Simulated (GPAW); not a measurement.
# ZnCdS2 (P3m1): G0W0 with GPAW, start to end

How does a plane-wave GW calculation on ZnCdS2 (P3m1) run from the first input to the gap?

Program: GPAW 26.7.0. Level of theory: LDA and many-body steps on it, plane waves. Results are calculated unless marked as measured.

## 1. The structure

It takes space group P3m1 (No. 156, trigonal). The conventional cell has a = 4.011 Å, b = 4.011 Å, c = 6.631 Å, α = 90.00°, β = 90.00°, γ = 120.00°. Nearest to Zn lie 4 S at 2.35 to 2.42 Å. Cd has 4 S at 2.52 to 2.56 Å nearest. Nearest to S lie 3 Zn at 2.42 Å and 1 Cd at 2.56 Å. S has 1 Zn at 2.35 Å and 3 Cd at 2.52 Å nearest. Farther neighbours and most contacts between anions are not listed.

Coordinates:

```cif
data_structure
_symmetry_space_group_name_H-M 'P3m1'
_symmetry_Int_Tables_number 156
_cell_length_a 4.0108
_cell_length_b 4.0108
_cell_length_c 6.6306
_cell_angle_alpha 90.000
_cell_angle_beta 90.000
_cell_angle_gamma 120.000
_cell_volume 92.37
loop_
_atom_site_label
_atom_site_type_symbol
_atom_site_symmetry_multiplicity
_atom_site_Wyckoff_symbol
_atom_site_fract_x
_atom_site_fract_y
_atom_site_fract_z
_atom_site_occupancy
Zn1 Zn 1 a 0.00000 0.00000 0.99976 1
Cd1 Cd 1 b 0.33333 0.66667 0.50562 1
S1 S 1 b 0.33333 0.66667 0.89201 1
S2 S 1 a 0.00000 0.00000 0.35460 1
```

The cell and positions are those that the Materials Project relaxed with its own functionals (PBE, PBE+U or r2SCAN), kept fixed.

## 2. Ground state

This step: GPAW 26.7.0; DFT, LDA, plane waves, PAW.

The ground-state density comes first.

run.py reads:

```python
import json
import numpy as np
from gpaw.mpi import world
from ase import Atoms
from gpaw import GPAW, PW, FermiDirac

atoms = Atoms(['Zn', 'Cd', 'S', 'S'],
    cell=[[4.0108016349, 0.0000000000, 0.0000000000],
      [-2.0054008175, 3.4734561054, 0.0000000000],
      [0.0000000000, 0.0000000000, 6.6306010000]],
    scaled_positions=[[0.0000000000, 0.0000000000, 0.9997640000],
      [0.3333333333, 0.6666666667, 0.5056250000],
      [0.3333333333, 0.6666666667, 0.8920130000],
      [0.0000000000, 0.0000000000, 0.3545980000]],
    pbc=(True, True, True))
calc = GPAW(mode=PW(600),
    xc='LDA',
    kpts={'size': (6, 6, 4), 'gamma': True},
    occupations=FermiDirac(0.001),
    nbands=-8,
    convergence={'density': 1e-6, 'bands': -3},
    maxiter=100,
    txt='gs.txt')
atoms.calc = calc
res = {'energy': atoms.get_potential_energy()}
kpts = calc.get_ibz_k_points()
res['kpts'] = kpts
res['eigenvalues'] = [calc.get_eigenvalues(kpt=k) for k in range(len(kpts))]
res['n_electrons'] = calc.get_number_of_electrons()
calc.write('gs.gpw')

if world.rank == 0:
    with open('result.json', 'w') as f:
        json.dump(res, f, default=lambda x: x.tolist())
```

The run is started by

```bash
mpirun -n 4 gpaw python run.py
```

Numbers of over 12 decimals in the logs are rounded to 6 here.

The program printed:

```text
__  _  _
 | _ |_)|_||  |
 |__||  | ||/\| - 26.7.0

Input parameters:
  mode=PW(ecut=600.0),
  convergence={'density': 1e-06, 'bands': -3},
  kpts=MonkhorstPack(size=(6, 6, 4), gamma=True),
  maxiter=100,
  nbands=-8,
  occupations=Occupations(name='fermi-dirac', width=0.001, fixmagmom=False),
  xc=XC(name='LDA')
  [... matrices ...]
Diagonalizing LCAO Hamiltonian
Converting LCAO to pw mode

       ZnS

         Cd

       S

Atoms  # Å, Bohr magnetons
|   | symbol |         x |        y |        z |    initial magnetic moments |
| 0 |     Zn |  0.000000 | 0.000000 | 6.629036 | ( 0.0000,  0.0000,  0.0000) |
| 1 |     Cd | -0.000000 | 2.315637 | 3.352598 | ( 0.0000,  0.0000,  0.0000) |
| 2 |      S | -0.000000 | 2.315637 | 5.914582 | ( 0.0000,  0.0000,  0.0000) |
| 3 |      S |  0.000000 | 0.000000 | 2.351198 | ( 0.0000,  0.0000,  0.0000) |

Unit cell  # Å
| periodic |         x |        y |        z |  lengths |     angles |
|      yes |  4.010802 | 0.000000 | 0.000000 | 4.010802 |  90.000000 |
|      yes | -2.005401 | 3.473456 | 0.000000 | 4.010802 |  90.000000 |
|      yes |  0.000000 | 0.000000 | 6.630601 | 6.630601 | 120.000000 |

Number of symmetries: 6
Symmetry operations  # r_c * U_cc + t_c -> r_c
|   | kind |            matrix            |
| 0 |  σ   |  1, 1, 0,  0,-1, 0,  0, 0, 1 |
| 1 |  E   |  1, 0, 0,  0, 1, 0,  0, 0, 1 |
| 2 |  C3  |  0, 1, 0, -1,-1, 0,  0, 0, 1 |
| 3 |  σ   |  0,-1, 0, -1, 0, 0,  0, 0, 1 |
| 4 |  σ   | -1, 0, 0,  1, 1, 0,  0, 0, 1 |
| 5 |  C3  | -1,-1, 0,  1, 0, 0,  0, 0, 1 |

BZ-sampling:
  Number of BZ points: 144
  Number of IBZ points: 24

  Monkhorst-Pack size: [6, 6, 4]
  Monkhorst-Pack shift: [0.083333, 0.083333, 0.125]

K-points  # in reciprocal-cell coordinates
|     |                                coordinates |     weight |
|   0 | (  0.00000000,   0.00000000,   0.00000000) | 0.00694444 |
|   1 | (  0.00000000,   0.00000000,   0.25000000) | 0.01388889 |
|   2 | (  0.00000000,   0.00000000,   0.50000000) | 0.00694444 |
|   3 | (  0.16666667,   0.00000000,  -0.25000000) | 0.04166667 |
|   4 | (  0.16666667,   0.00000000,   0.00000000) | 0.04166667 |
|   5 | (  0.16666667,   0.00000000,   0.25000000) | 0.04166667 |
|   6 | (  0.16666667,   0.00000000,   0.50000000) | 0.04166667 |
|   7 | (  0.33333333,  -0.16666667,   0.00000000) | 0.04166667 |
|   8 | (  0.33333333,  -0.16666667,   0.25000000) | 0.08333333 |
|   9 | (  0.33333333,  -0.16666667,   0.50000000) | 0.04166667 |
| ... |                                            |            |
|  23 | (  0.50000000,   0.50000000,   0.50000000) | 0.02083333 |

Plane wave coefficients: 3114
Cutoff: 600.0 eV

Spin-components: 1 (collinear spins)
Bands:           26
Projectors:      22
Spin-degeneracy: 2
Datatype:        complex128

  Storage: CPU
  Wave functions: 30_221_568 bytes (7_555_392 per core)
  Projectors: 34_871_040 bytes (8_717_760 per core)
  [... matrices ...]
Parallelization:
  kpt:    4
  domain: 1
  band:   1

Density:
  Valence electrons: 36.0
  Components: 1
  Grid points: [24 24 40]
  Charge: 0.0  # |e|

Potential:
  Grid points: [24 24 40]

species:
  Zn:
    name:    Zinc
    Z:       30.0
    valence: 12
    core:    18
    charge:  0.0  # [|e|]
    compensation charges:
      type: gauss
      rc: 0.37  # [Å]
      lmax: 2
    cutoffs:
      filter: 2.14  # [Å]
      core: 2.28  # [Å]
    projectors
    | kind |    occ | energy [eV] | rcut [Å] |
    |   4s |  2.000 |      -6.218 |    1.286 |
    |   4p |  0.000 |      -1.230 |    1.270 |
    |   3d | 10.000 |     -10.426 |    1.180 |
    |    s |        |      20.994 |    1.286 |
    |    p |        |      25.981 |    1.270 |
    |    d |        |      16.786 |    1.180 |

    Using partial waves for Zn as LCAO basis

  Cd:
    name:    Cadmium
    Z:       48.0
    valence: 12
    core:    36
    charge:  0.0  # [|e|]
    compensation charges:
      type: gauss
      rc: 0.38  # [Å]
      lmax: 2
    cutoffs:
      filter: 2.12  # [Å]
      core: 2.62  # [Å]
    projectors
    | kind |    occ | energy [eV] | rcut [Å] |
    |   5s |  2.000 |      -5.950 |    1.191 |
    |   5p |  0.000 |      -1.328 |    1.228 |
    |   4d | 10.000 |     -11.904 |    1.164 |
    |    s |        |      21.261 |    1.191 |
    |    p |        |      25.883 |    1.228 |
    |    d |        |      15.307 |    1.164 |

    Using partial waves for Cd as LCAO basis

  S:
    name:    Sulfur
    Z:       16.0
    valence: 6
    core:    10
    charge:  0.0  # [|e|]
    compensation charges:
      type: gauss
      rc: 0.24  # [Å]
      lmax: 2
    cutoffs:
      filter: 1.77  # [Å]
      core: 1.66  # [Å]
    projectors
    | kind |    occ | energy [eV] | rcut [Å] |
    |   3s |  2.000 |     -17.278 |    0.974 |
    |   3p |  4.000 |      -7.106 |    0.979 |
    |    s |        |       9.933 |    0.974 |
    |    p |        |      20.105 |    0.979 |
    |    d |        |       0.000 |    0.900 |

    Using partial waves for S as LCAO basis

Reference energy: -222473.036242  # eV

eigensolver:
  PPCG
  Converge bands: -3
  niter=2

density mixing:
  MSR1-Mixer
  Pratt-step length: 0.05
  Maximum mixing coefficient: 0.75
  Old densities: 10
  SVD Regularization: 0.005
  Good broyden scale: 1.0
  Trust region scale: 1.0
  Backstep threshold: 4.0
  History deletion threshold: 6.0
  Fourier metric: weight=20.0, sigma=0.015

occupation numbers:
  Fermi-Dirac:
    width: 0.0010  # eV

poisson solver:
  ecut: 4800.0  # eV

xc functional:
  name: None

Initialization done in: 1.450 s

convergence criteria:
- Maximum integral of absolute [dens]ity change: 1e-06 electrons / valence electron
- Maximum [total energy] change in last 3 cyles: 0.0005 eV / valence electron
- Maximum integral of absolute [eigenst]ate change: 4e-08 eV^2 / valence electron
maximum number of iterations: 100

SCF iterations
|iter     |     time |      energy | eigst |  dens |
|iter:   1|  |  -16.503808 | +1.12 |       |
|iter:   2|  |  -16.324833 | -0.68 | -1.17 |
|iter:   3|  |  -15.668037 | -1.02 | -1.22 |
|iter:   4|  |  -15.655327 | -2.31 | -1.75 |
|iter:   5|  |  -15.652575c| -2.80 | -2.18 |
|iter:   6|  |  -15.651266c| -3.47 | -2.56 |
|iter:   7|  |  -15.651277c| -4.70 | -3.18 |
|iter:   8|  |  -15.651282c| -6.06 | -3.63 |
|iter:   9|  |  -15.651283c| -6.89 | -4.17 |
|iter:  10|  |  -15.651283c| -8.06c| -5.02 |
|iter:  11|  |  -15.651283c| -7.56c| -5.43 |
|iter:  12|  |  -15.651283c| -8.57c| -5.96 |
|iter:  13|  |  -15.651283c| -8.69c| -6.31c|

Converged in 13 steps
SCF loop duration: 10.164 s (0.782 s/step)
Energy contributions relative to reference atoms: (reference = -222473.036242)
  [... matrices ...]
Energy contributions:
  Kinetic:          17.746904
  Coulomb:         -16.258498
  Zero:              0.170023
  External:          0.000000
  Xc:              -17.309712
  Entropy:          -0.000000
  Spinorbit:         0.000000
  ----------------------------
  Free energy:     -15.651283
  Extrapolated:    -15.651283

dipole moment: (-12.770609, -16.220922, 17.303932)  # |e|*Ang

Fermi level: 3.308
Eigenvalues  # (at kpt = [0.000, 0.000, 0.000])
| band index |      eig [eV] | occ [0-2] |
|          0 |        -9.497 |     2.000 |
|        ... |               |           |
|         10 |        -2.893 |     2.000 |
|         11 |        -2.893 |     2.000 |
|         12 |        -1.749 |     2.000 |
|         13 |         2.151 |     2.000 |
|         14 |         2.151 |     2.000 |
|         15 |         2.859 |     2.000 |
|         16 |         3.098 |     2.000 |
|         17 |         3.098 |     2.000 |
|         18 |         4.132 |     0.000 |
|         19 |         5.764 |     0.000 |
|         20 |         9.155 |     0.000 |
|         21 |         9.155 |     0.000 |
|         22 |         9.279 |     0.000 |
|         23 |        10.635 |     0.000 |
|         24 |        10.635 |     0.000 |
|         25 |        11.141 |     0.000 |

Gap: 1.034 eV
Transition (v -> c):
  (s=0, k=0, n=17, [0.00, 0.00, 0.00]) -> (s=0, k=0, n=18, [0.00, 0.00, 0.00])
No difference between direct/indirect transitions
# Writing to gs.gpw (mode='')
  [... matrices ...]
```

Wall time 13 s (4 MPI ranks of Arm Neoverse V1, shared host); peak memory 0.8 GiB; 53 s of CPU time.

This step gave:

```
total energy               : -15.65 eV
gap                        : 1.034 eV
k of the valence top       : 0, 0, 0
k of the conduction bottom : 0, 0, 0
least direct gap           : 1.034 eV
```

The gap is direct, at Γ.

## 3. Empty states on the mesh, 3×3×2 mesh, 219 bands

The sums over transitions need many empty states on a uniform mesh; this step solves for them.

run.py reads:

```python
import json
import numpy as np
from gpaw.mpi import world
from gpaw import GPAW

calc = GPAW('gs.gpw').fixed_density(kpts={'size': (3, 3, 2), 'gamma': True},
    nbands=255,
    convergence={'bands': 219},
    txt='nscf.txt')
calc.write('full.gpw', mode='all')
res = {}
kpts = calc.get_ibz_k_points()
res['kpts'] = kpts
res['eigenvalues'] = [calc.get_eigenvalues(kpt=k) for k in range(len(kpts))]
res['n_electrons'] = calc.get_number_of_electrons()

if world.rank == 0:
    with open('result.json', 'w') as f:
        json.dump(res, f, default=lambda x: x.tolist())
```

The run is started by

```bash
mpirun -n 4 gpaw python run.py
```

The program printed:

```text
Diagonalizing LCAO Hamiltonian
Converting LCAO to pw mode
convergence criteria:
- Maximum integral of absolute [eigenst]ate change: 4e-08 eV^2 / valence electron
maximum number of iterations: 100

SCF iterations
|iter     |     time |      energy | eigst |  dens |
|iter:   1|  |             | +4.58 |       |
|iter:   2|  |             | +3.37 |       |
|iter:   3|  |             | +2.42 |       |
[...]
|iter:  13|  |             | -6.72 |       |
|iter:  14|  |             | -7.14 |       |
|iter:  15|  |             | -7.62c|       |
SCF steps: 15
  __  _  _
 | _ |_)|_||  |
 |__||  | ||/\| - 26.7.0

Input parameters:
  mode=PW(ecut=600.0),
  convergence={'bands': 219},
  gpts=array([24, 24, 40]),
  kpts=MonkhorstPack(size=(3, 3, 2), gamma=True),
  maxiter=100,
  nbands=255,
  occupations=Occupations(name='fermi-dirac', width=0.001, fixmagmom=False),
  parallel={},
  xc=XC(name='LDA')
# Writing to full.gpw (mode='all')
  [... matrices ...]

timing:  # [seconds]
  Total: 0.068  # ━━━━━━━━━━━━━━━━━━━━━━━━━━━━━━━━━━━━━━━━━━━━━━━━━━━━━━━━━━━
```

Wall time 53 s (4 MPI ranks); peak memory 0.88 GiB; 3.5 min of CPU time.

Numbers from this step:

```
gap                                                           : 1.034 eV
k of the valence top                                          : 0, 0, 0
k of the conduction bottom                                    : 0, 0, 0
least direct gap                                              : 1.034 eV
k points computed                                             : 6
lowest point of the top converged band, above the valence top : 88.5946 eV
```

On this mesh the gap is 1.034 eV.

## 4. Screening and self-energy, 3×3×2 mesh, 97 bands, screening to 60 eV

Now the one-shot GW correction: screening in the RPA, then the self-energy of the levels asked for.

This step: G0W0 on LDA, plane waves, PAW.

run.py reads:

```python
import json
import numpy as np
from gpaw.mpi import world
from gpaw.response.g0w0 import G0W0

gw = G0W0('full.gpw',
    filename='gw',
    kpts=[0],
    bands=(16, 20),
    ecut=60,
    nbands=97,
    integrate_gamma='WS',
    ppa=True)
gw.calculate()
res = {mode: {k: v for k, v in r.items() if k != 'sigma_eskwn'}
       for mode, r in gw.all_results.items()}

if world.rank == 0:
    with open('result.json', 'w') as f:
        json.dump(res, f, default=lambda x: x.tolist())
```

The run is started by

```bash
mpirun -n 4 gpaw python run.py
```

The program printed:

```text
Using integrator: PointIntegrator
FrequencyGridDescriptor(from 0.000+0.000j to 0.000+27.211j eV, 2 points)
Nonperiodic BCs:  [False False False]
Using integrator: PointIntegrator
FrequencyGridDescriptor(from 0.000+0.000j to 0.000+27.211j eV, 2 points)
Nonperiodic BCs:  [False False False]
  ___  _ _ _
 |   || | | |
 | | || | | |
 |__ ||_____|
 |___|

BZ k-points: Symmetries present (total): 6

  [... matrices ...]
18 k-points: 3 x 3 x 2 Monkhorst-Pack grid + [0.000000,0.000000,1/4]
6 k-points in the irreducible part of the Brillouin zone
       k-points in crystal coordinates                weights
   0:     0.00000000    0.00000000    0.00000000          1/18
   1:     0.00000000    0.00000000    0.50000000          1/18
   2:     0.33333333    0.00000000    0.00000000          6/18
   3:     0.33333333    0.00000000    0.50000000          6/18
   4:     0.33333333    0.33333333    0.00000000          2/18
   5:     0.33333333    0.33333333    0.50000000          2/18

Distributing spins, k-points and bands (1 x 1 x 4) over 4 processes
Number of blocks: 1

Quasi particle states:
k-points (IBZ indices): [0]
Band range: (16, 20)
  [... matrices ...]
Computational parameters:
Plane wave cut-off: 60 eV
Number of bands: 97
Coulomb cutoff: None
Broadening: 0.1 eV

fxc modes: GW
Kernel: RPA
Using Godby-Needs plasmon-pole approximation:
  Fitting energy: i*E0, E0 = 1.000 Hartree
Summing all q:

Calculating screened Coulomb potential
No Coulomb truncation
FrequencyGridDescriptor(from 0.000+0.000j to 0.000+27.211j eV, 2 points)
Removing empty qpoint cache files...

Calculating chi0 body with:
    Ground state adapter containing:
    Number of spins: 1
    Number of kpoints: 18
    Number of irreducible kpoints: 6
    Number of completely occupied states: 18
    Number of partially occupied states: 18
    Occupied states memory: 6.328125 M / cpu

    Linear response parametrization:
    q_c: [0.0, 0.0, 0.0]
    Number of frequency points: 2
    Planewave cutoff: 60.0
    Number of bands: 97
    Number of planewaves: 99
    Broadening (eta): 1e-06
    comm.size: 4
    kncomm.size: 4
    blockcomm.size: 1

    Memory estimate of potentially large arrays:
        chi0_wGG: 0.299103 M / cpu
Integrating chi0 body.

Symmetries of q_c:
    Direct symmetries (Uq -> q): 6
    Indirect symmetries (TUq -> q): 6
In total 12 allowed symmetries.

  [... matrices ...]
6 groups of equivalent kpoints. 66.666667% reduction.

Integral kind: response function
Integrating chi0 head and wings.

Symmetries of q_c:
    Direct symmetries (Uq -> q): 6
    Indirect symmetries (TUq -> q): 6
In total 12 allowed symmetries.

  [... matrices ...]
6 groups of equivalent kpoints. 66.666667% reduction.

Integral kind: response function wings

Calculating chi0 body with:
    Ground state adapter containing:
    Number of spins: 1
    Number of kpoints: 18
    Number of irreducible kpoints: 6
    Number of completely occupied states: 18
    Number of partially occupied states: 18
    Occupied states memory: 6.328125 M / cpu

[... the further q-points ...]

Results:
f:      Occupation numbers
eps:     KS-eigenvalues [eV]
vxc:     KS vxc [eV]
exx:     Exact exchange [eV]
sigma:   Self-energies [eV]
dsigma:  Self-energy derivatives
Z:       Renormalization factors
qp:      QP-energies [eV]

k-point 0 (0): (0.000, 0.000, 0.000)                GW
band       f     eps     vxc     exx   sigma  dsigma       Z      qp
                                                                   GW
  16   1.000   3.098 -18.459 -21.401   2.706  -0.285   0.778   2.914
  17   1.000   3.098 -18.459 -21.401   2.705  -0.285   0.778   2.914
  18   0.000   4.132 -13.452  -8.896  -3.403  -0.244   0.804   5.060
  19   0.000   5.764 -13.285  -8.351  -3.663  -0.245   0.803   6.785
```

It took 16 s on 4 MPI ranks; peak memory 1.5 GiB; 65 s of CPU time.

Numbers from this step:

- G0W0 gap on the points computed: 2.146 eV
- least direct G0W0 gap on the computed points: 2.146 eV
- Z at the valence top: 0.7780
- Z at the conduction bottom: 0.8041
- starting gap on the mesh: 1.034 eV
- k of the valence top: 0, 0, 0
- k of the conduction bottom: 0, 0, 0

The gap on the mesh goes from 1.03 eV to 2.15 eV, a correction of +1.11 eV.

Limits: finite bands, cutoff and mesh; no spin-orbit coupling; coarse k mesh. v1 is the top filled band, c1 the lowest empty one. Levels before and after the correction, in eV, zero at the valence-band top of each column:

```
           conduction bottom  valence top
Kohn-Sham               1.03         0.00
     G0W0               2.15         0.00
```

```
             level  energy (eV)
Kohn-Sham  Γ v2-v1        0.000
Kohn-Sham     Γ c1        1.034
Kohn-Sham     Γ c2        2.666
     G0W0  Γ v2-v1        0.000
     G0W0     Γ c1        2.146
     G0W0     Γ c2        3.871
```

## 5. Where the time went

Times are wall times on 4 MPI ranks of Arm Neoverse V1, shared host, good to a factor of about two.

```
                     step  time  share  memory (GiB)
             ground state  13 s   16 %           0.8
 empty states on the mesh  53 s   64 %          0.88
screening and self-energy  16 s   20 %           1.5
```

## 6. What came out

```
LDA gap              : 1.03 eV, direct
G0W0 gap on the mesh : 2.15 eV
GW settings          : 3×3×2 mesh, 97 bands, screening to 60 eV, Godby-Needs plasmon pole
known limits         : not at the basis limit; no spin-orbit coupling; coarse k mesh
```

What this shows: G0W0 moves the gap on the mesh from 1.03 eV to 2.15 eV (+1.11 eV), with Z of 0.78 and 0.80 at the edges. Only 1 of the mesh's irreducible points was corrected, so a valley elsewhere could overtake. The dearest step here is «empty states on the mesh». Bands and cutoff are finite, so the gap is not at the basis limit. The miss can reach some tenths of an eV and take either sign; the mesh is an error of its own. These stock PAW sets were not made for GW. In the G0W0 run levels were corrected at 1 k point alone, so a gap called «on the mesh» is the least over those, and an edge elsewhere would be missed. The 3×3×2 mesh is coarse for this cell, which bears on the long-range parts of exchange and screening. The many-body steps are scalar-relativistic: spin-orbit coupling is not in them.

[Paths, hosts, dates, memory and timing lines, banners, echoed tables and standing remarks are left out of the program output.]

[Logs are printed without paths, hosts, clocks, repeated set-up lines and the standing remarks that a program may print on its own settings, such as how far it seeks lower states.]

[Runs of the session that timed out or met a known fault of the program may be left out.]

[Hosts, paths, dates, database ids (printed as entryN), source tags and the programs' standing remarks are cut or masked in the printed files.]
